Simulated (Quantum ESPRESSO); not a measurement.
# Angle-resolved view of monolayer Al2ZnS4, part 4 of 9

Aim: the bands that angle-resolved photoemission would see on monolayer Al2ZnS4, and the vacuum level.

Quantum ESPRESSO 7.5; DFT, PBEsol, plane waves, ultrasoft GBRV pseudopotentials, scalar-relativistic.

So far, gap on the k-mesh (eV): step 2 (the crystal that the slab is cut from) 0.386.

## (6) Projected DOS and spectra

projwfc.x splits the states by atom and shell, which the spectra need, since each shell has its own cross section.

The input, projwfc.in:

```
&projwfc
  prefix = 'pes'
  outdir = './tmp'
  filpdos = 'pes'
  ngauss = 0
  degauss = 0.00882
  DeltaE = 0.05
  Emin = -29.11
  Emax = 12.89
/
```

On the command line:

```console
> OMP_NUM_THREADS=1 mpirun -n 4 projwfc.x -in projwfc.in > projwfc.out
```

The program printed:

```text
[banner, memory and clock lines left out]
Program PROJWFC v.7.5 starts

          URL

     ./tmp/pes.save/

     IMPORTANT: XC functional enforced from input :
     Exchange-correlation= PBESOL
                           (   1   4  10   8   0   0   0)
     Any further DFT definition will be discarded
     Please, verify this is what you really want

     negative rho (up, down):  4.048E-04 0.000E+00

     Adding external electric field

     Computed dipole along edir(3) :
        Dipole                0.4142 Ry au,          1.0527 Debye
        Dipole field          0.0027 Ry au,

        Potential amp.       -0.2365 Ry
        Total length         43.5098 bohr

     Gaussian broadening (read from input): ngauss,degauss=   0    0.008820

     Calling projwave ....
     one sub-group per band group will be used

     linear algebra parallelized on   4 procs

  Problem Sizes
  natomwfc =           37
  nx       =           19
  nbnd     =           34
  nkstot   =           74
  npwx     =         2089
  nkb      =          108

     Atomic states used for projection
     (read from pseudopotential files):

     state #   1: atom   1 (S  ), wfc  1 (l=0 m= 1)
     state #   2: atom   1 (S  ), wfc  2 (l=1 m= 1)
     state #   3: atom   1 (S  ), wfc  2 (l=1 m= 2)
     state #   4: atom   1 (S  ), wfc  2 (l=1 m= 3)
     state #   5: atom   2 (Al ), wfc  1 (l=0 m= 1)
     state #   6: atom   2 (Al ), wfc  2 (l=1 m= 1)
     state #   7: atom   2 (Al ), wfc  2 (l=1 m= 2)
     state #   8: atom   2 (Al ), wfc  2 (l=1 m= 3)
     state #   9: atom   3 (S  ), wfc  1 (l=0 m= 1)
     state #  10: atom   3 (S  ), wfc  2 (l=1 m= 1)
     state #  11: atom   3 (S  ), wfc  2 (l=1 m= 2)
     state #  12: atom   3 (S  ), wfc  2 (l=1 m= 3)
     state #  13: atom   4 (Al ), wfc  1 (l=0 m= 1)
     state #  14: atom   4 (Al ), wfc  2 (l=1 m= 1)
     state #  15: atom   4 (Al ), wfc  2 (l=1 m= 2)
     state #  16: atom   4 (Al ), wfc  2 (l=1 m= 3)
     state #  17: atom   5 (S  ), wfc  1 (l=0 m= 1)
     state #  18: atom   5 (S  ), wfc  2 (l=1 m= 1)
     state #  19: atom   5 (S  ), wfc  2 (l=1 m= 2)
     state #  20: atom   5 (S  ), wfc  2 (l=1 m= 3)
     state #  21: atom   6 (Zn ), wfc  1 (l=0 m= 1)
     state #  22: atom   6 (Zn ), wfc  2 (l=1 m= 1)
     state #  23: atom   6 (Zn ), wfc  2 (l=1 m= 2)
     state #  24: atom   6 (Zn ), wfc  2 (l=1 m= 3)
     state #  25: atom   6 (Zn ), wfc  3 (l=2 m= 1)
     state #  26: atom   6 (Zn ), wfc  3 (l=2 m= 2)
     state #  27: atom   6 (Zn ), wfc  3 (l=2 m= 3)
     state #  28: atom   6 (Zn ), wfc  3 (l=2 m= 4)
     state #  29: atom   6 (Zn ), wfc  3 (l=2 m= 5)
     state #  30: atom   6 (Zn ), wfc  4 (l=0 m= 1)
     state #  31: atom   6 (Zn ), wfc  5 (l=1 m= 1)
     state #  32: atom   6 (Zn ), wfc  5 (l=1 m= 2)
     state #  33: atom   6 (Zn ), wfc  5 (l=1 m= 3)
     state #  34: atom   7 (S  ), wfc  1 (l=0 m= 1)
     state #  35: atom   7 (S  ), wfc  2 (l=1 m= 1)
     state #  36: atom   7 (S  ), wfc  2 (l=1 m= 2)
     state #  37: atom   7 (S  ), wfc  2 (l=1 m= 3)

 k =   0.0000000000  0.0000000000  0.0000000000
==== e(   1) =  -123.76862 eV ====
     psi = 0.997*[#  21]+0.001*[#  34]
    |psi|^2 = 1.000
==== e(   2) =   -78.11695 eV ====
     psi = 1.000*[#  22]
    |psi|^2 = 1.000
==== e(   3) =   -78.08262 eV ====
     psi = 0.913*[#  24]+0.086*[#  23]
    |psi|^2 = 1.000
==== e(   4) =   -78.08261 eV ====
     psi = 0.913*[#  23]+0.086*[#  24]
    |psi|^2 = 1.000
==== e(   5) =   -15.21635 eV ====
     psi = 0.533*[#   1]+0.263*[#   5]+0.100*[#   9]+0.037*[#  13]+0.017*[#  17]
          +0.016*[#  14]+0.013*[#   6]+0.010*[#   2]+0.003*[#  31]+0.003*[#  10]
          +0.002*[#  18]
    |psi|^2 = 0.997
==== e(   6) =   -14.52875 eV ====
     psi = 0.294*[#   9]+0.200*[#  17]+0.196*[#  13]+0.120*[#   6]+0.118*[#   1]
          +0.029*[#  31]+0.014*[#  18]+0.011*[#  10]+0.006*[#  30]+0.006*[#   5]
          +0.001*[#  14]
    |psi|^2 = 0.997
==== e(   7) =   -12.94147 eV ====
     psi = 0.398*[#  17]+0.246*[#   9]+0.188*[#  14]+0.051*[#   6]+0.028*[#  31]
          +0.022*[#  13]+0.018*[#  30]+0.018*[#   1]+0.014*[#  10]+0.010*[#  34]
          +0.003*[#   5]
    |psi|^2 = 0.997
==== e(   8) =   -11.65987 eV ====
     psi = 0.641*[#  34]+0.262*[#  30]+0.039*[#  31]+0.023*[#  25]+0.011*[#  17]
          +0.007*[#  35]+0.004*[#  18]+0.003*[#   9]+0.001*[#  21]+0.001*[#  13]

    |psi|^2 = 0.996
==== e(   9) =    -6.83103 eV ====
     psi = 0.387*[#  10]+0.118*[#   2]+0.101*[#   5]+0.101*[#  18]+0.095*[#   6]
          +0.065*[#  13]+0.039*[#  17]+0.032*[#   1]+0.021*[#  14]+0.021*[#  25]
          +0.007*[#  31]+0.003*[#  30]+0.002*[#  34]+0.002*[#   9]
    |psi|^2 = 0.994
==== e(  10) =    -5.66301 eV ====
     psi = 0.782*[#  28]+0.092*[#  37]+0.090*[#  27]+0.026*[#  29]+0.003*[#  26]
          +0.003*[#  36]+0.002*[#  33]
    |psi|^2 = 0.999
==== e(  11) =    -5.66301 eV ====
     psi = 0.782*[#  29]+0.092*[#  36]+0.090*[#  26]+0.026*[#  28]+0.003*[#  27]
          +0.003*[#  37]+0.002*[#  32]
    |psi|^2 = 0.999
==== e(  12) =    -5.19654 eV ====
     psi = 0.801*[#  25]+0.065*[#   2]+0.053*[#  18]+0.016*[#  30]+0.014*[#   9]
          +0.013*[#   5]+0.013*[#  35]+0.010*[#   6]+0.005*[#  34]+0.004*[#   1]
          +0.003*[#  10]+0.002*[#  13]
    |psi|^2 = 0.999
==== e(  13) =    -5.04587 eV ====
     psi = 0.594*[#  27]+0.298*[#  26]+0.069*[#  28]+0.035*[#  29]+0.002*[#  20]
          +0.001*[#  19]
    |psi|^2 = 0.999
==== e(  14) =    -5.04586 eV ====
     psi = 0.594*[#  26]+0.298*[#  27]+0.069*[#  29]+0.035*[#  28]+0.002*[#  19]
          +0.001*[#  20]
    |psi|^2 = 0.999
==== e(  15) =    -4.37696 eV ====
     psi = 0.436*[#   2]+0.155*[#  18]+0.104*[#  25]+0.063*[#  10]+0.054*[#   9]
          +0.038*[#  31]+0.031*[#  35]+0.028*[#  13]+0.019*[#   5]+0.017*[#   6]
          +0.014*[#  34]+0.010*[#   1]+0.009*[#  17]+0.005*[#  30]+0.005*[#  14]

    |psi|^2 = 0.990
==== e(  16) =    -3.65057 eV ====
     psi = 0.883*[#   3]+0.086*[#   7]+0.012*[#  11]
    |psi|^2 = 0.982
[...]
psi = 0.883*[#   4]+0.086*[#   8]+0.012*[#  12]
[...]
psi = 0.262*[#  18]+0.213*[#  10]+0.182*[#   2]+0.123*[#  35]+0.105*[#  31]
          +0.045*[#  30]+0.021*[#  34]+0.015*[#  17]+0.009*[#   5]+0.005*[#   9]
          +0.001*[#  14]+0.001*[#  25]+0.001*[#   1]
[...]
psi = 0.655*[#  11]+0.297*[#  19]+0.017*[#   3]+0.008*[#   7]
[...]
psi = 0.655*[#  12]+0.297*[#  20]+0.017*[#   4]+0.008*[#   8]
[...]
psi = 0.585*[#  19]+0.245*[#  11]+0.137*[#  15]+0.007*[#   7]+0.005*[#  20]
[...]
psi = 0.999*[#  24]
[...]
psi = 0.998*[#  23]
[...]
+0.006*[#   2]+0.002*[#  10]
[...]
+0.009*[#  10]+0.007*[#   5]+0.004*[#  34]+0.001*[#  25]
[...]
+0.002*[#  18]+0.002*[#  21]+0.002*[#   9]
[...]
+0.003*[#  30]+0.002*[#  31]+0.002*[#   9]
[...]
psi = 0.723*[#  29]+0.190*[#  26]+0.081*[#  36]+0.004*[#  32]
[...]
+0.002*[#   1]+0.001*[#  37]
[...]
psi = 0.786*[#  26]+0.208*[#  29]+0.004*[#  19]
[...]
+0.002*[#   5]+0.002*[#  33]+0.001*[#  30]
[...]
+0.002*[#  33]+0.001*[#   1]
[...]
+0.004*[#  36]+0.003*[#  32]
[...]
+0.002*[#  17]+0.001*[#   6]
[...]
+0.002*[#  15]+0.001*[#  11]
[...]
k =   0.0000000000  0.3849003594  0.0000000000
[...]
psi = 0.989*[#  21]+0.005*[#  33]+0.004*[#  37]
[...]
psi = 1.000*[#  22]
[...]
psi = 0.999*[#  24]
[...]
psi = 0.998*[#  23]+0.001*[#  36]
[...]
psi = 0.640*[#  29]+0.281*[#  26]+0.072*[#  36]+0.005*[#  32]
[...]
psi = 0.689*[#  26]+0.304*[#  29]+0.005*[#  19]
[...]
+0.002*[#  35]+0.001*[#   5]+0.001*[#  31]
[...]
k =   0.0000000000  0.4811254493  0.0000000000
[...]
psi = 0.991*[#  21]+0.006*[#  37]+0.002*[#  33]
[...]
psi = 0.999*[#  22]
[...]
psi = 0.999*[#  24]
[...]
psi = 0.998*[#  23]+0.001*[#  36]
[...]
psi = 0.587*[#  26]+0.406*[#  29]+0.005*[#  19]
[...]
k =   0.0000000000 -0.5773505392  0.0000000000
[...]
psi = 0.992*[#  21]+0.006*[#  37]
[...]
psi = 0.999*[#  22]
[...]
psi = 0.999*[#  24]
[...]
psi = 0.998*[#  23]+0.001*[#  36]
[...]
psi = 0.542*[#  26]+0.451*[#  29]+0.005*[#  19]
[...]
k =   0.0833333333  0.0481125448  0.0000000000
[...]
psi = 0.994*[#  21]+0.002*[#  32]
[...]
psi = 1.000*[#  22]
[...]
psi = 0.656*[#  23]+0.343*[#  24]
[...]
psi = 0.656*[#  24]+0.343*[#  23]
[...]
k =   0.0833333333  0.1443376347  0.0000000000
[...]
psi = 0.991*[#  21]+0.004*[#  33]+0.001*[#  32]
[...]
psi = 1.000*[#  22]
[...]
psi = 0.763*[#  24]+0.236*[#  23]
[...]
psi = 0.763*[#  23]+0.236*[#  24]
[...]
k =   0.0833333333  0.2405627245  0.0000000000
[...]
psi = 0.989*[#  21]+0.006*[#  33]+0.002*[#  37]
[...]
psi = 1.000*[#  22]
[...]
psi = 0.899*[#  24]+0.101*[#  23]
[...]
psi = 0.898*[#  23]+0.101*[#  24]
[...]
k =   0.0833333333  0.3367878144  0.0000000000
[...]
psi = 0.988*[#  21]+0.006*[#  33]+0.003*[#  37]
[...]
psi = 1.000*[#  22]
[...]
psi = 0.961*[#  24]+0.038*[#  23]
[...]
psi = 0.960*
[... cut ...]
5) =    -5.03280 eV ====
[...]
+0.001*[#  35]
[...]
+0.002*[#  16]+0.002*[#   9]+0.001*[#  17]+0.001*[#  30]
[...]
+0.001*[#  34]
[...]
+0.003*[#  19]+0.001*[#  12]+0.001*[#  11]
[...]
+0.001*[#  16]+0.001*[#   2]
[...]
+0.003*[#  17]+0.003*[#  35]+0.002*[#  15]+0.001*[#  36]
[...]
+0.002*[#  32]+0.001*[#  35]
[...]
+0.001*[#  33]
[...]
+0.003*[#  32]+0.003*[#  11]+0.002*[#  18]+0.002*[#  34]
[...]
+0.002*[#  20]+0.001*[#   3]
[...]
+0.002*[#  21]+0.001*[#  19]+0.001*[#  29]
[...]
+0.002*[#  13]+0.002*[#  29]+0.001*[#  12]
[...]
+0.002*[#  30]+0.001*[#  37]
[...]
k =  -0.5000000000 -0.2886752688  0.0000000000
[...]
psi = 0.992*[#  21]+0.005*[#  36]+0.002*[#  37]
[...]
psi = 0.999*[#  22]
[...]
psi = 0.743*[#  23]+0.255*[#  24]
[...]
psi = 0.743*[#  24]+0.255*[#  23]+0.001*[#  37]
[...]
+0.001*[#  10]
[...]
+0.003*[#  35]+0.002*[#  17]+0.001*[#  36]
[...]
+0.002*[#  30]+0.002*[#  16]+0.002*[#  33]+0.001*[#  14]
[...]
+0.004*[#  10]+0.003*[#  34]+0.003*[#  33]+0.001*[#  14]
[...]
+0.015*[#  36]+0.003*[#  33]
[...]
+0.001*[#  20]+0.001*[#   7]
[...]
+0.001*[#  19]
[...]
+0.002*[#  20]+0.002*[#   1]+0.002*[#  17]+0.001*[#   4]
[...]
+0.003*[#   3]+0.002*[#  17]+0.001*[#  33]
[...]
+0.002*[#   4]+0.002*[#  35]+0.001*[#  21]
[...]
+0.001*[#   5]
[...]
+0.003*[#  36]+0.002*[#  15]+0.002*[#   7]+0.001*[#  32]
[...]
+0.002*[#  19]+0.002*[#  16]+0.001*[#  11]
[...]
+0.002*[#  28]+0.002*[#  16]
    |psi|^2 = 0.988
==== e(  26) =     0.77288 eV ====
     psi = 0.250*[#   7]+0.134*[#   6]+0.120*[#   1]+0.086*[#   5]+0.083*[#   8]
[...]
+0.002*[#   4]+0.001*[#  36]+0.001*[#  35]
    |psi|^2 = 0.845
==== e(  27) =     1.32947 eV ====
     psi = 0.339*[#  13]+0.091*[#   5]+0.074*[#  11]+0.049*[#  19]+0.034*[#   3]
[...]
+0.001*[#  34]
    |psi|^2 = 0.728
==== e(  28) =     2.45403 eV ====
     psi = 0.234*[#   5]+0.107*[#   6]+0.076*[#   9]+0.062*[#   3]+0.056*[#  10]
[...]
+0.003*[#  32]+0.002*[#  31]+0.002*[#  30]+0.002*[#  34]
    |psi|^2 = 0.801
==== e(  29) =     3.87600 eV ====
     psi = 0.171*[#  14]+0.059*[#   6]+0.034*[#   7]+0.033*[#   9]+0.027*[#  15]
[...]
|psi|^2 = 0.478
==== e(  30) =     4.47338 eV ====
     psi = 0.154*[#  14]+0.136*[#  31]+0.074*[#  17]+0.071*[#  15]+0.045*[#  10]
[...]
+0.014*[#  19]+0.008*[#  13]+0.007*[#  37]+0.006*[#   5]+0.006*[#   9]
          +0.005*[#  33]+0.005*[#  20]+0.004*[#  34]+0.003*[#  35]+0.001*[#   1]
          +0.001*[#   7]
    |psi|^2 = 0.679
==== e(  31) =     4.75266 eV ====
     psi = 0.334*[#   8]+0.132*[#  16]+0.111*[#   7]+0.084*[#   4]+0.044*[#  15]
          +0.041*[#  20]+0.028*[#   3]+0.014*[#  19]+0.002*[#  33]+0.002*[#  37]

    |psi|^2 = 0.791
==== e(  32) =     5.25270 eV ====
     psi = 0.243*[#  30]+0.197*[#  32]+0.137*[#  34]+0.066*[#  33]+0.049*[#  35]
          +0.029*[#  36]+0.017*[#  15]+0.010*[#  17]+0.010*[#  37]+0.006*[#  29]
          +0.006*[#  16]+0.005*[#  11]+0.004*[#  14]+0.004*[#   9]+0.003*[#  10]
          +0.003*[#  18]+0.003*[#  31]+0.002*[#  28]+0.002*[#   5]+0.002*[#  12]
          +0.001*[#   3]+0.001*[#  21]
    |psi|^2 = 0.801
==== e(  33) =     5.97099 eV ====
     psi = 0.149*[#  31]+0.075*[#  30]+0.074*[#   6]+0.054*[#   7]+0.053*[#  18]
          +0.035*[#  14]+0.024*[#  10]+0.024*[#  36]+0.023*[#  15]+0.022*[#  11]
          +0.018*[#   8]+0.017*[#  32]+0.016*[#   3]+0.015*[#   2]+0.008*[#  37]
          +0.008*[#  16]+0.007*[#  12
```

Run time: 2.4 s. Hardware: 4 MPI ranks of Arm Neoverse V2, shared host.

This step gave:

| Quantity | Value |
| --- | --- |
| zero of energy | Fermi level |
| share of occupied states in no projected shell | 0.0065 of the occupied states in the window |
| DOS at the Fermi level | 0.8906 states/eV/cell |

The DOS has structure finer than the step of the table below, so its rows give means over 1 eV, whole bins alone (the curve runs from -17.9 to 3.32 eV). Peaks (eV: height): total -13.5: 6.12, -6.4: 15.7, -6.0: 17.9, -2.8: 6.63; S 3p -6.5: 4.36, -5.4: 3.95, -2.8: 5.62, -0.8: 4.68; Zn 3d -6.0: 14.8; Al 3p -6.5: 1.16, 0.8: 1.09, 2.1: 1.30, 3.0: 2.11; S 3s -15.0: 2.86, -14.3: 2.09, -13.5: 4.81, -11.7: 2.44.

The DOS by E, zero at the Fermi level; means over each step; 7 of 8 lines; values in states/eV/cell:

```csv
E (eV),total,S 3p,Zn 3d,Al 3p,S 3s,Al 3s,Zn 4p
-17,0,0,0,0,0,0,0
-16,0.620,0.0110,0,0.0838,0.403,0.119,0.00145
-15,2.42,0.0348,3.0e-4,0.495,1.68,0.185,0.0176
-14,2.00,0.0208,0.00155,0.387,1.47,0.0664,0.0362
-13,1.03,0.0107,0.00396,0.130,0.804,0.0246,0.0317
-12,1.88,0.0136,0.103,0.00158,1.28,9.8e-4,0.346
-11,0.0403,1.5e-4,0.00296,1.8e-5,0.0287,1.9e-6,0.00786
-10,0,0,0,0,0,0,0
-9,0.481,0.291,1.4e-4,0.0383,0.00867,0.138,1.1e-4
-8,2.25,1.35,0.0162,0.148,0.117,0.587,0.00625
-7,2.48,1.10,0.851,0.253,0.0579,0.180,0.00888
-6,11.9,2.73,8.06,0.635,0.134,0.132,0.0741
-5,4.57,3.16,0.407,0.583,0.118,0.0878,0.0460
-4,3.98,3.05,0.146,0.323,0.107,0.0321,0.0767
-3,3.82,3.21,0.0989,0.145,0.0502,0.0221,0.197
-2,1.16,0.814,0.0857,0.0106,0.0206,0.00433,0.166
-1,2.96,2.40,0.150,0.0207,0.0660,0.0149,0.233
0,1.05,0.406,0.0367,0.255,0.0766,0.138,0.0413
1,2.18,0.459,8.9e-4,0.603,0.126,0.600,0.00872
2,3.00,0.705,0.00152,0.704,0.220,0.836,0.0104
```

This run's widths, added to any smearing of the DOS itself: Gaussian 0.6 eV, Lorentzian 0.2 eV plus 0.03 an eV of depth. The intensity by binding energy, zero at the Fermi level; values in % of the maximum within 13 eV:

```csv
binding energy (eV),21.2 eV,40.8 eV,1486.7 eV,8047.8 eV
-1,1.20,0.599,0.508,1.17
0,6.67,3.06,2.71,6.82
1,29.4,6.84,10.1,24.0
2,18.5,5.72,6.20,14.8
3,61.5,21.0,14.5,29.0
4,73.4,33.2,18.1,42.7
5,89.5,54.5,27.8,50.2
6,99.9,99.2,97.4,98.5
7,42.6,33.7,26.4,38.2
8,35.4,25.6,12.0,34.1
9,12.9,10.4,4.35,12.6
10,2.41,2.36,1.89,8.02
11,1.21,2.26,3.94,25.5
12,-,4.66,12.9,94.6
13,-,8.20,12.4,85.2
14,-,19.1,20.6,134
15,-,38.8,25.8,154
16,-,17.4,10.6,61.7
17,-,3.29,2.19,12.7
```

Maxima picked by a test of local sharpness, so broad peaks and shoulders can be missing; peaks within 0.45 eV of a curve's cut are left out. Valence peaks, by row:

```csv
photon energy (eV),binding energy (eV),height (% of the maximum within 13 eV),main shell,its share (%)
21.2,7.705,37.94,S 3p,91.12
21.2,6.005,100,S 3p,68.64
21.2,0.8545,30.57,S 3p,96.29
40.8,15.05,39.12,S 3s,84.35
40.8,7.755,26.19,S 3p,55.56
40.8,6.055,100,Zn 3d,61.19
40.8,0.9045,6.976,S 3p,65.04
1487,14.95,25.88,S 3s,94.52
1487,13.65,21.53,S 3s,95.15
1487,11.9,13.11,S 3s,84.54
1487,6.105,100,Zn 3d,85.94
1487,0.9045,10.45,S 3p,66.05
8048,14.9,155.4,S 3s,96.67
8048,13.6,144.5,S 3s,97.18
8048,11.9,95.86,S 3s,91.49
8048,7.705,37.97,Al 3s,36.8
8048,6.105,100,Zn 3d,62.17
8048,0.9045,24.59,S 3p,48.23
```

The intensity has structure finer than the step of the table below, so its rows give means over 1 eV, whole bins alone (the curve runs from -17.9 to 1.42 eV). Peaks (eV: height): S K-beta -4.5: 100.0, -0.9: 71.1; S K-beta, E along x -2.9: 102; S K-beta, E along y -2.9: 102; S K-beta, E along z -4.2: 106, -0.8: 142; S L2,3 -15.0: 89.2, -13.5: 99.1, -11.8: 68.9.

Shapes are the site's partial DOS without matrix elements, which overweights lines from ligand s bands. Table of intensity by emission energy less the core level's binding energy, zero at the Fermi level; means over each step; 7 of 11 lines; values in % of the unpolarised maximum:

```csv
emission energy less the core level's binding energy (eV),S K-beta,"S K-beta, E along x","S K-beta, E along y","S K-beta, E along z","S L2,3",Al K-beta,"Al K-beta, E along x"
-17,0.642,0.602,0.602,0.721,5.22,6.65,7.51
-16,1.06,0.903,0.903,1.37,29.8,25.6,30.1
-15,1.55,1.33,1.33,1.98,79.4,63.6,73.0
-14,1.62,1.45,1.45,1.96,77.3,57.5,52.4
-13,1.71,1.58,1.58,1.99,50.4,27.8,24.1
-12,2.09,2.00,2.00,2.26,55.2,7.29,6.85
-11,2.80,2.87,2.87,2.67,14.4,4.30,4.19
-10,5.06,5.39,5.39,4.40,2.83,4.56,4.60
-9,16.1,18.0,18.0,12.4,2.26,11.5,12.5
-8,37.6,38.7,38.7,35.3,6.23,27.1,26.5
-7,52.2,55.6,55.6,45.4,4.81,55.5,54.1
-6,82.1,86.4,86.4,73.5,7.70,97.6,99.3
-5,96.1,95.9,95.9,96.4,6.93,91.8,93.0
-4,97.7,94.6,94.6,104,6.07,59.4,52.0
-3,91.2,96.5,96.5,80.8,3.37,28.8,28.0
-2,51.3,54.4,54.4,44.9,1.59,8.89,9.36
-1,61.7,38.0,38.0,109,3.73,6.36,6.90
0,24.0,16.7,16.7,37.9,1.16,7.89,7.47
```

(Part 4 of 9 ends here.)

[Logs are printed without paths, hosts, clocks, repeated set-up lines and the standing remarks that a program may print on its own settings, such as how far it seeks lower states.]

[Hosts, paths, dates, database ids (printed as entryN), source tags and the programs' standing remarks are cut or masked in the printed files.]

[Maps of the electrostatic potential energy from the unnamed code leave out the sawtooth potential of an applied field or a dipole correction, so their vacuum need not be flat; work functions include it.]
